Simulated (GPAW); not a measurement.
An input for GPAW 26.7.0 (P2Ru (Pnnm)):

```python
import json
import numpy as np
from gpaw.mpi import world
from gpaw import GPAW

calc = GPAW('gs.gpw').fixed_density(kpts={'size': (6, 4, 8), 'gamma': True},
    nbands=134,
    convergence={'bands': 115},
    txt='nscf.txt')
calc.write('full.gpw', mode='all')
res = {}
kpts = calc.get_ibz_k_points()
res['kpts'] = kpts
res['eigenvalues'] = [calc.get_eigenvalues(kpt=k) for k in range(len(kpts))]
res['n_electrons'] = calc.get_number_of_electrons()

if world.rank == 0:
    with open('result.json', 'w') as f:
        json.dump(res, f, default=lambda x: x.tolist())
```

```sh
mpirun -n 4 gpaw python run.py
```

The stored states that it reads are on a 6×4×8 mesh. It takes space group Pnnm (No. 58, orthorhombic). The conventional cell has a = 5.117 Å, b = 5.891 Å, c = 2.871 Å, α = 90.00°, β = 90.00°, γ = 90.00°. Nearest to P lie 1 P at 2.23 Å and 3 Ru at 2.35 to 2.37 Å. Nearest to Ru lie 6 P at 2.35 to 2.37 Å. Farther neighbours are not listed.

Estimate wall time and host memory on 4 MPI ranks of Arm Neoverse V1, shared host.

It took 2 min; on shared hardware allow 61 s to 4.1 min. Peak host memory was 1.1 GiB.

[Paths, hosts, dates, memory and timing lines, banners, echoed tables and standing remarks are left out of the program output.]

[Logs are printed without paths, hosts, clocks, repeated set-up lines and the standing remarks that a program may print on its own settings, such as how far it seeks lower states.]

[Runs of the session that timed out or met a known fault of the program may be left out.]

[Hosts, paths, dates, database ids (printed as entryN), source tags and the programs' standing remarks are cut or masked in the printed files.]
